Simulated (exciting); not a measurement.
**Electron–core-hole interaction in the Ba L₃ spectrum of Ba2ZnN2**

Aim: the Ba L₃ absorption edge of Ba2ZnN2 with the electron–hole interaction treated explicitly, and what each term of the kernel does.

Calculated with exciting sodium; X-ray absorption, core-level Bethe-Salpeter equation, exchange and statically screened direct term, Tamm-Dancoff, all-electron LAPW+lo LDA.

Most raw output is cut from this account.

## (1) The starting structure

The structure is tetragonal, space group I4/mmm (No. 139). The conventional cell has a = 4.152 Å, b = 4.152 Å, c = 13.055 Å, α = 90.00°, β = 90.00°, γ = 90.00°. Nearest to Ba lie 5 N at 2.65 to 2.94 Å. Nearest to Zn lie 2 N at 1.84 Å. Nearest to N lie 1 Zn at 1.84 Å and 5 Ba at 2.65 to 2.94 Å. Farther neighbours and most contacts between anions are not listed.

As a file:

```cif
data_structure
_symmetry_space_group_name_H-M 'P 1'
_symmetry_Int_Tables_number 1
_cell_length_a 7.1574
_cell_length_b 7.1574
_cell_length_c 7.1574
_cell_angle_alpha 146.278
_cell_angle_beta 146.278
_cell_angle_gamma 48.434
_cell_volume 112.53
loop_
_atom_site_label
_atom_site_type_symbol
_atom_site_fract_x
_atom_site_fract_y
_atom_site_fract_z
_atom_site_occupancy
Ba1 Ba 0.65570 0.65570 0.00000 1
Ba2 Ba 0.34430 0.34430 0.00000 1
Zn3 Zn 0.00000 0.00000 0.00000 1
N4 N 0.85890 0.85890 0.00000 1
N5 N 0.14110 0.14110 0.00000 1
```

Differences between curves are given as r.m.s. difference over r.m.s. height.

## (2) Ground state

The species files are the program's own, with muffin-tin radii set in the input.

File input.xml:

```
<input>
  <title>Ba2ZnN2</title>
  <structure speciespath="." autormt="false" epslat="1.0e-5">
    <crystal>
      <basevect>-3.9230714340 3.9230714340 12.3351872762</basevect>
      <basevect>3.9230714340 -3.9230714340 12.3351872762</basevect>
      <basevect>3.9230714340 3.9230714340 -12.3351872762</basevect>
    </crystal>
    <species speciesfile="Ba.xml" rmt="2.153">
      <atom coord="0.6557000000 0.6557000000 0.0000000000"/>
      <atom coord="0.3443000000 0.3443000000 0.0000000000"/>
    </species>
    <species speciesfile="Zn.xml" rmt="1.957">
      <atom coord="0.0000000000 0.0000000000 0.0000000000"/>
    </species>
    <species speciesfile="N.xml" rmt="1.419">
      <atom coord="0.8589000000 0.8589000000 0.0000000000"/>
      <atom coord="0.1411000000 0.1411000000 0.0000000000"/>
    </species>
  </structure>
  <groundstate do="fromscratch" xctype="LDA_PW" ngridk="3 3 4" rgkmax="7" gmaxvr="15" nempty="8" swidth="0.001" maxscl="100" epsengy="1e-5"/>
</input>
```

Run with:

```console
OMP_NUM_THREADS=1 mpirun -n 4 exciting
```

The job ended after 6.1 min (4 MPI ranks of Intel Xeon at 2.70GHz, shared host).

The warnings file holds hints only, no warning.

The mesh shows a gap of 0.48 eV. Core levels (Dirac, from the valence top):

| atom | level | energy (eV) |
| --- | --- | --- |
| Ba | 2p3/2 | -5150.6 |
| Ba | 3s1/2 | -1233.2 |
| Ba | 3p1/2 | -1090.8 |
| Ba | 3p3/2 | -1017.2 |
| Ba | 3d3/2 | -766.5 |
| Ba | 3d5/2 | -750.8 |
| Ba | 4s1/2 | -235.9 |
| Ba | 4p1/2 | -184.2 |
| Ba | 4p3/2 | -168.7 |

## (3) A richer basis for the empty states

Each species file gets more local orbitals, built from u and its energy derivative at 0.15 Ha and u at 0.9 Ha.

input.xml is that of step 2.

File SPECIES.xml, added lines:

```
<lo l="L">  <!-- L = 0, 1, 2, and 3 from Cs on -->
  <wf matchingOrder="0" trialEnergy="0.1500" searchE="false"/>
  <wf matchingOrder="1" trialEnergy="0.1500" searchE="false"/>
  <wf matchingOrder="0" trialEnergy="0.9000" searchE="false"/>
</lo>
```

Run with:

```console
OMP_NUM_THREADS=1 mpirun -n 4 exciting
```

Elapsed: 6 min, on 4 MPI ranks.

Against the first ground state the total energy moves by -8 meV an atom and the gap by 0.00 eV.

## (4) Screening, kernels and BSE for Ba atom 1

The absorber has 1 N at 2.65 Å and 4 N at 2.94 Å (distorted square pyramidal, site symmetry 4mm).

Changes to input.xml since step 3:

```diff
@@ -20,3 +20,19 @@
   </structure>
-  <groundstate do="fromscratch" xctype="LDA_PW" ngridk="3 3 4" rgkmax="7" gmaxvr="15" nempty="8" swidth="0.001" maxscl="100" epsengy="1e-5"/>
+  <groundstate do="skip" xctype="LDA_PW" ngridk="3 3 4" rgkmax="7" gmaxvr="15" nempty="8" swidth="0.001" maxscl="100" epsengy="1e-5"/>
+  <xs xstype="BSE" ngridk="2 2 3" ngridq="2 2 3" vkloff="0.097 0.273 0.493" rgkmax="7" nempty="66" gqmax="3" lmaxapwwf="5" lmaxemat="3" broad="0.06100" tevout="true">
+    <energywindow intv="188.856 190.473" points="439"/>
+    <screening screentype="full" nempty="94"/>
+    <BSE xas="true" xasspecies="1" xasatom="1" xasedge="L3" bsetype="singlet" nstlxas="1 62"/>
+    <qpointset>
+      <qpoint>0 0 0</qpoint>
+    </qpointset>
+    <plan>
+      <doonly task="xsgeneigvec"/>
+      <doonly task="writepmatxs"/>
+      <doonly task="scrgeneigvec"/>
+      <doonly task="scrwritepmat"/>
+      <doonly task="screen"/>
+      <doonly task="scrcoulint"/>
+    </plan>
+  </xs>
 </input>
```

File input.xml for the exchange start (cutoff and plan only):

```
  gqmax="2"
  <plan>
    <doonly task="exccoulint"/>
  </plan>
```

File input.xml for the last start (plan only):

```
  <plan>
    <doonly task="bse"/>
  </plan>
```

Run with:

```console
OMP_NUM_THREADS=1 mpirun -n 4 exciting
OMP_NUM_THREADS=1 mpirun -n 4 exciting
OMP_NUM_THREADS=4 exciting
```

Run time: 29 min. Hardware: 4 MPI ranks.

Wall time by task: xsgeneigvec 34 s, writepmatxs 16 s, scrgeneigvec 29 s, scrwritepmat 12 s, screen 6.7 min, scrcoulint 6.5 min, exccoulint 13 min, bse 23 s.

The Ba L₃ spectrum of Ba atom 1 (energy from the Kohn–Sham onset, core level to the lowest empty state found on the meshes used, 5151.02 eV; the ground-state mesh sets it, and the shifted mesh has its lowest transition 0.14 eV above it; Im ε scaled to the maximum of the singlet run; cut below the end of the band set):

| E (eV) | isotropic | ε ⊥ c | ε ∥ c |
| --- | --- | --- | --- |
| -11.5 | 0.03 | 0.03 | 0.03 |
| -11.0 | 0.03 | 0.03 | 0.03 |
| -10.5 | 0.03 | 0.03 | 0.03 |
| -10.0 | 0.03 | 0.03 | 0.04 |
| -9.5 | 0.04 | 0.04 | 0.04 |
| -9.0 | 0.04 | 0.04 | 0.04 |
| -8.5 | 0.04 | 0.04 | 0.04 |
| -8.0 | 0.05 | 0.05 | 0.05 |
| -7.5 | 0.05 | 0.05 | 0.05 |
| -7.0 | 0.06 | 0.06 | 0.06 |
| -6.5 | 0.07 | 0.07 | 0.07 |
| -6.0 | 0.07 | 0.07 | 0.08 |
| -5.5 | 0.08 | 0.08 | 0.09 |
| -5.0 | 0.10 | 0.09 | 0.10 |
| -4.5 | 0.11 | 0.11 | 0.11 |
| -4.0 | 0.13 | 0.13 | 0.13 |
| -3.5 | 0.15 | 0.15 | 0.16 |
| -3.0 | 0.18 | 0.18 | 0.19 |
| -2.5 | 0.22 | 0.22 | 0.23 |
| -2.0 | 0.28 | 0.27 | 0.29 |
| -1.5 | 0.35 | 0.34 | 0.37 |
| -1.0 | 0.45 | 0.44 | 0.47 |
| -0.5 | 0.56 | 0.55 | 0.59 |
| 0.0 | 0.68 | 0.67 | 0.69 |
| 0.5 | 0.77 | 0.76 | 0.78 |
| 1.0 | 0.84 | 0.84 | 0.84 |
| 1.5 | 0.91 | 0.91 | 0.89 |
| 2.0 | 0.96 | 0.97 | 0.92 |
| 2.5 | 0.99 | 1.02 | 0.93 |
| 3.0 | 1.00 | 1.04 | 0.92 |
| 3.5 | 0.97 | 1.00 | 0.90 |
| 4.0 | 0.91 | 0.93 | 0.87 |
| 4.5 | 0.84 | 0.84 | 0.83 |
| 5.0 | 0.78 | 0.76 | 0.80 |
| 5.5 | 0.72 | 0.70 | 0.76 |
| 6.0 | 0.67 | 0.65 | 0.71 |
| 6.5 | 0.63 | 0.61 | 0.66 |
| 7.0 | 0.58 | 0.56 | 0.61 |
| 7.5 | 0.52 | 0.51 | 0.54 |
| 8.0 | 0.47 | 0.46 | 0.48 |
| 8.5 | 0.42 | 0.41 | 0.43 |
| 9.0 | 0.37 | 0.37 | 0.38 |
| 9.5 | 0.34 | 0.33 | 0.34 |
| 10.0 | 0.31 | 0.31 | 0.31 |
| 10.5 | 0.30 | 0.30 | 0.30 |
| 11.0 | 0.29 | 0.29 | 0.29 |
| 11.5 | 0.29 | 0.29 | 0.28 |
| 12.0 | 0.29 | 0.29 | 0.28 |
| 12.5 | 0.30 | 0.30 | 0.29 |
| 13.0 | 0.30 | 0.30 | 0.29 |
| 13.5 | 0.31 | 0.31 | 0.30 |
| 14.0 | 0.32 | 0.32 | 0.32 |
| 14.5 | 0.33 | 0.34 | 0.33 |
| 15.0 | 0.35 | 0.35 | 0.35 |
| 15.5 | 0.36 | 0.36 | 0.36 |
| 16.0 | 0.36 | 0.37 | 0.36 |
| 16.5 | 0.36 | 0.36 | 0.35 |
| 17.0 | 0.35 | 0.35 | 0.35 |
| 17.5 | 0.34 | 0.34 | 0.34 |
| 18.0 | 0.33 | 0.33 | 0.32 |
| 18.5 | 0.32 | 0.32 | 0.31 |
| 19.0 | 0.31 | 0.32 | 0.30 |
| 19.5 | 0.31 | 0.32 | 0.30 |
| 20.0 | 0.32 | 0.33 | 0.30 |
| 20.5 | 0.32 | 0.33 | 0.30 |
| 21.0 | 0.32 | 0.34 | 0.30 |
| 21.5 | 0.32 | 0.33 | 0.30 |
| 22.0 | 0.31 | 0.33 | 0.29 |
| 22.5 | 0.30 | 0.31 | 0.28 |
| 23.0 | 0.29 | 0.30 | 0.27 |

Maxima (height): 2.8 eV (1.00), 15.9 eV (0.36) and 21.1 eV (0.32).

The Hamiltonian has 2976 rows. The lowest groups of eigenvalues and the brightest ones, on the scale above (the program counts from the shifted mesh's onset, 0.14 eV higher). Core spinors bring spin-forbidden partners, so dark means forbidden by spin or by symmetry, and the shifted mesh splits states that symmetry would keep together:

| energy (eV) | states within 10 meV | relative strength |
| --- | --- | --- |
| -4.391 | 2 | 0.0024 |
| -4.381 | 2 | 8.9e-4 |
| -4.354 | 4 | 0.0039 |
| -4.341 | 5 | 0.0055 |
| -4.329 | 3 | 0.0014 |
| -4.300 | 2 | 0.0051 |
| -0.376 | 4 | 0.59 |
| -0.090 | 4 | 0.70 |
| 0.270 | 8 | 0.68 |
| 0.332 | 4 | 0.97 |
| 1.621 | 4 | 0.62 |
| 2.982 | 4 | 1.00 |
| 3.188 | 4 | 0.58 |

## (5) Independent particles

Changes to input.xml since step 4:

```diff
@@ -24,3 +24,3 @@
     <screening screentype="full" nempty="94"/>
-    <BSE xas="true" xasspecies="1" xasatom="1" xasedge="L3" bsetype="singlet" nstlxas="1 62"/>
+    <BSE xas="true" xasspecies="1" xasatom="1" xasedge="L3" bsetype="IP" nstlxas="1 62"/>
     <qpointset>
@@ -29,8 +29,3 @@
     <plan>
-      <doonly task="xsgeneigvec"/>
-      <doonly task="writepmatxs"/>
-      <doonly task="scrgeneigvec"/>
-      <doonly task="scrwritepmat"/>
-      <doonly task="screen"/>
-      <doonly task="scrcoulint"/>
+      <doonly task="bse"/>
     </plan>
```

Run with:

```console
OMP_NUM_THREADS=4 exciting
```

Run time: 4.5 s. Hardware: 4 threads.

Maxima (height): 7.6 eV (0.85) and 17.5 eV (0.46). Against the singlet run the r.m.s. difference is 51 %. Moving the earlier curve by +3.7 eV leaves 18 %. The highest maximum lies at 7.6 eV (0.85), against 2.8 eV (1.00).

## (6) Exchange alone

Changes to input.xml since step 5:

```diff
@@ -24,3 +24,3 @@
     <screening screentype="full" nempty="94"/>
-    <BSE xas="true" xasspecies="1" xasatom="1" xasedge="L3" bsetype="IP" nstlxas="1 62"/>
+    <BSE xas="true" xasspecies="1" xasatom="1" xasedge="L3" bsetype="RPA" nstlxas="1 62"/>
     <qpointset>
```

Run with:

```console
OMP_NUM_THREADS=4 exciting
```

It took 27 s on 4 threads.

Maxima (height): 7.6 eV (0.85) and 17.5 eV (0.46). The spectrum is that of the independent-particle run within 1 %.

## (7) Broadening

Changed against the first singlet run: half width (eV) from 1.66 to 0.41.

Changes to input.xml since step 6:

```diff
@@ -21,6 +21,6 @@
   <groundstate do="skip" xctype="LDA_PW" ngridk="3 3 4" rgkmax="7" gmaxvr="15" nempty="8" swidth="0.001" maxscl="100" epsengy="1e-5"/>
-  <xs xstype="BSE" ngridk="2 2 3" ngridq="2 2 3" vkloff="0.097 0.273 0.493" rgkmax="7" nempty="66" gqmax="3" lmaxapwwf="5" lmaxemat="3" broad="0.06100" tevout="true">
+  <xs xstype="BSE" ngridk="2 2 3" ngridq="2 2 3" vkloff="0.097 0.273 0.493" rgkmax="7" nempty="66" gqmax="3" lmaxapwwf="5" lmaxemat="3" broad="0.01507" tevout="true">
     <energywindow intv="188.856 190.473" points="439"/>
     <screening screentype="full" nempty="94"/>
-    <BSE xas="true" xasspecies="1" xasatom="1" xasedge="L3" bsetype="RPA" nstlxas="1 62"/>
+    <BSE xas="true" xasspecies="1" xasatom="1" xasedge="L3" bsetype="singlet" nstlxas="1 62"/>
     <qpointset>
```

Run with:

```console
OMP_NUM_THREADS=4 exciting
```

The job ended after 27 s (4 threads).

Against the singlet run the r.m.s. difference is 32 %. The highest maximum lies at 3.0 eV (1.66), against 2.8 eV (1.00). Only the width of each line changes; the area stays. A table step wider than the lines misses their tops.

| E (eV) | first run | this run |
| --- | --- | --- |
| -11.0 | 0.03 | 0.01 |
| -10.0 | 0.03 | 0.01 |
| -9.0 | 0.04 | 0.01 |
| -8.0 | 0.05 | 0.01 |
| -7.0 | 0.06 | 0.02 |
| -6.0 | 0.07 | 0.02 |
| -5.0 | 0.10 | 0.03 |
| -4.0 | 0.13 | 0.04 |
| -3.0 | 0.18 | 0.05 |
| -2.0 | 0.28 | 0.09 |
| -1.0 | 0.45 | 0.26 |
| 0.0 | 0.68 | 0.99 |
| 1.0 | 0.84 | 0.98 |
| 2.0 | 0.96 | 1.22 |
| 3.0 | 1.00 | 1.65 |
| 4.0 | 0.91 | 1.08 |
| 5.0 | 0.78 | 0.79 |
| 6.0 | 0.67 | 0.72 |
| 7.0 | 0.58 | 0.66 |
| 8.0 | 0.47 | 0.45 |
| 9.0 | 0.37 | 0.25 |
| 10.0 | 0.31 | 0.21 |
| 11.0 | 0.29 | 0.20 |
| 12.0 | 0.29 | 0.27 |
| 13.0 | 0.30 | 0.26 |
| 14.0 | 0.32 | 0.28 |
| 15.0 | 0.35 | 0.43 |
| 16.0 | 0.36 | 0.42 |
| 17.0 | 0.35 | 0.40 |
| 18.0 | 0.33 | 0.32 |
| 19.0 | 0.31 | 0.26 |
| 20.0 | 0.32 | 0.32 |
| 21.0 | 0.32 | 0.38 |
| 22.0 | 0.31 | 0.37 |
| 23.0 | 0.29 | 0.30 |

## (8) Local-field cutoff

Changed against the first singlet run: cutoff of the screened term (bohr⁻¹) from 3 to 4.

Changes to input.xml since step 7:

```diff
@@ -21,3 +21,3 @@
   <groundstate do="skip" xctype="LDA_PW" ngridk="3 3 4" rgkmax="7" gmaxvr="15" nempty="8" swidth="0.001" maxscl="100" epsengy="1e-5"/>
-  <xs xstype="BSE" ngridk="2 2 3" ngridq="2 2 3" vkloff="0.097 0.273 0.493" rgkmax="7" nempty="66" gqmax="3" lmaxapwwf="5" lmaxemat="3" broad="0.01507" tevout="true">
+  <xs xstype="BSE" ngridk="2 2 3" ngridq="2 2 3" vkloff="0.097 0.273 0.493" rgkmax="7" nempty="66" gqmax="4" lmaxapwwf="5" lmaxemat="3" broad="0.06100" tevout="true">
     <energywindow intv="188.856 190.473" points="439"/>
@@ -29,3 +29,5 @@
     <plan>
-      <doonly task="bse"/>
+      <doonly task="xsgeneigvec"/>
+      <doonly task="screen"/>
+      <doonly task="scrcoulint"/>
     </plan>
```

File input.xml for the exchange start (cutoff and plan only):

```
  gqmax="2"
  <plan>
    <doonly task="exccoulint"/>
  </plan>
```

File input.xml for the last start (plan only):

```
  <plan>
    <doonly task="bse"/>
  </plan>
```

Run with:

```console
OMP_NUM_THREADS=1 mpirun -n 4 exciting
OMP_NUM_THREADS=1 mpirun -n 4 exciting
OMP_NUM_THREADS=4 exciting
```

Run time: 26 min. Hardware: 4 MPI ranks.

The spectrum differs from the singlet run by 7 % r.m.s. The highest maximum lies at 2.5 eV (1.03), against 2.8 eV (1.00). The first bright state moves from -0.38 to -0.42 eV. The kernels miss the short-range part of the Coulomb interaction, its components above their cutoff.

| E (eV) | first run | this run |
| --- | --- | --- |
| -11.0 | 0.03 | 0.03 |
| -10.0 | 0.03 | 0.04 |
| -9.0 | 0.04 | 0.04 |
| -8.0 | 0.05 | 0.05 |
| -7.0 | 0.06 | 0.06 |
| -6.0 | 0.07 | 0.08 |
| -5.0 | 0.10 | 0.10 |
| -4.0 | 0.13 | 0.14 |
| -3.0 | 0.18 | 0.20 |
| -2.0 | 0.28 | 0.31 |
| -1.0 | 0.45 | 0.52 |
| 0.0 | 0.68 | 0.77 |
| 1.0 | 0.84 | 0.92 |
| 2.0 | 0.96 | 1.01 |
| 3.0 | 1.00 | 1.01 |
| 4.0 | 0.91 | 0.88 |
| 5.0 | 0.78 | 0.74 |
| 6.0 | 0.67 | 0.63 |
| 7.0 | 0.58 | 0.54 |
| 8.0 | 0.47 | 0.44 |
| 9.0 | 0.37 | 0.35 |
| 10.0 | 0.31 | 0.30 |
| 11.0 | 0.29 | 0.28 |
| 12.0 | 0.29 | 0.28 |
| 13.0 | 0.30 | 0.29 |
| 14.0 | 0.32 | 0.31 |
| 15.0 | 0.35 | 0.34 |
| 16.0 | 0.36 | 0.35 |
| 17.0 | 0.35 | 0.34 |
| 18.0 | 0.33 | 0.31 |
| 19.0 | 0.31 | 0.30 |
| 20.0 | 0.32 | 0.30 |
| 21.0 | 0.32 | 0.31 |
| 22.0 | 0.31 | 0.30 |
| 23.0 | 0.29 | 0.28 |

## (9) From independent particles to the full kernel

| level | curve passes 0.15 (eV) | highest maximum (eV) | its height |
| --- | --- | --- | --- |
| IP | -0.5 | 7.6 | 0.85 |
| RPA | -0.5 | 7.6 | 0.85 |
| singlet | -3.5 | 2.8 | 1.00 |

| E (eV) | IP | RPA | singlet |
| --- | --- | --- | --- |
| -11.0 | 0.02 | 0.02 | 0.03 |
| -10.0 | 0.02 | 0.02 | 0.03 |
| -9.0 | 0.02 | 0.02 | 0.04 |
| -8.0 | 0.03 | 0.03 | 0.05 |
| -7.0 | 0.03 | 0.03 | 0.06 |
| -6.0 | 0.04 | 0.04 | 0.07 |
| -5.0 | 0.04 | 0.04 | 0.10 |
| -4.0 | 0.05 | 0.05 | 0.13 |
| -3.0 | 0.07 | 0.07 | 0.18 |
| -2.0 | 0.09 | 0.09 | 0.28 |
| -1.0 | 0.12 | 0.12 | 0.45 |
| 0.0 | 0.18 | 0.18 | 0.68 |
| 1.0 | 0.26 | 0.26 | 0.84 |
| 2.0 | 0.37 | 0.37 | 0.96 |
| 3.0 | 0.49 | 0.49 | 1.00 |
| 4.0 | 0.61 | 0.61 | 0.91 |
| 5.0 | 0.72 | 0.72 | 0.78 |
| 6.0 | 0.79 | 0.79 | 0.67 |
| 7.0 | 0.84 | 0.84 | 0.58 |
| 8.0 | 0.84 | 0.84 | 0.47 |
| 9.0 | 0.72 | 0.72 | 0.37 |
| 10.0 | 0.55 | 0.55 | 0.31 |
| 11.0 | 0.44 | 0.44 | 0.29 |
| 12.0 | 0.38 | 0.38 | 0.29 |
| 13.0 | 0.37 | 0.37 | 0.30 |
| 14.0 | 0.37 | 0.37 | 0.32 |
| 15.0 | 0.39 | 0.39 | 0.35 |
| 16.0 | 0.43 | 0.43 | 0.36 |
| 17.0 | 0.45 | 0.45 | 0.35 |
| 18.0 | 0.45 | 0.45 | 0.33 |
| 19.0 | 0.43 | 0.43 | 0.31 |
| 20.0 | 0.41 | 0.41 | 0.32 |
| 21.0 | 0.41 | 0.41 | 0.32 |
| 22.0 | 0.43 | 0.43 | 0.31 |
| 23.0 | 0.42 | 0.42 | 0.29 |

## (10) What came out

| Property | Result |
| --- | --- |
| absorber and edge | Ba L₃, atom 1 |
| surroundings | 1 N at 2.65 Å and 4 N at 2.94 Å (distorted square pyramidal, site symmetry 4mm) |
| first bright state | -0.38 eV from the Kohn–Sham onset, on this mesh |
| highest maximum | 2.8 eV |
| cost of the BSE run | 29 min on 4 MPI ranks of Intel Xeon at 2.70GHz, shared host; the last task ran on as many threads |

In words: Is a core exciton bound? Undecided on this mesh: the first bright state (over 5 % of the brightest) lies at -0.38 eV from the Kohn–Sham onset and at -0.52 eV from the lowest bare transition of its own mesh; weaker or dark states reach down to -4.39 eV. Changing the half width (eV) from 1.66 to 0.41 alters the spectrum by 32 % r.m.s. Changing the cutoff of the screened term (bohr⁻¹) from 3 to 4 alters the spectrum by 7 % r.m.s. Exchange alone changes the independent-particle spectrum by 0.0 % r.m.s. Binding energies aren't converged on 12 k points, and fine structure above the first lines is partly noise of the mesh. Exchange and the short-range direct term aren't converged in the kernel cutoff. The zero comes from the unshifted 3×3×4 ground-state mesh; it is exact only where the band minimum lies on that mesh. The conduction states carry no spin here, so the exchange coupling to the spinor core hole is only partly held. This core level is treated alone, with no coupling to its spin–orbit partner. The Kohn–Sham onset, 5151 eV, is no photon energy (tabulated edge of the element: 5247 eV): the scale needs a rigid shift. No quasiparticle correction widens the gap or stretches the bands. Vibrations and energy-dependent lifetimes are left out. The structure is a published determination, not relaxed.

[Logs are printed without paths, hosts, clocks, repeated set-up lines and the standing remarks that a program may print on its own settings, such as how far it seeks lower states.]

[Hosts, paths, dates, database ids (printed as entryN), source tags and the programs' standing remarks are cut or masked in the printed files.]
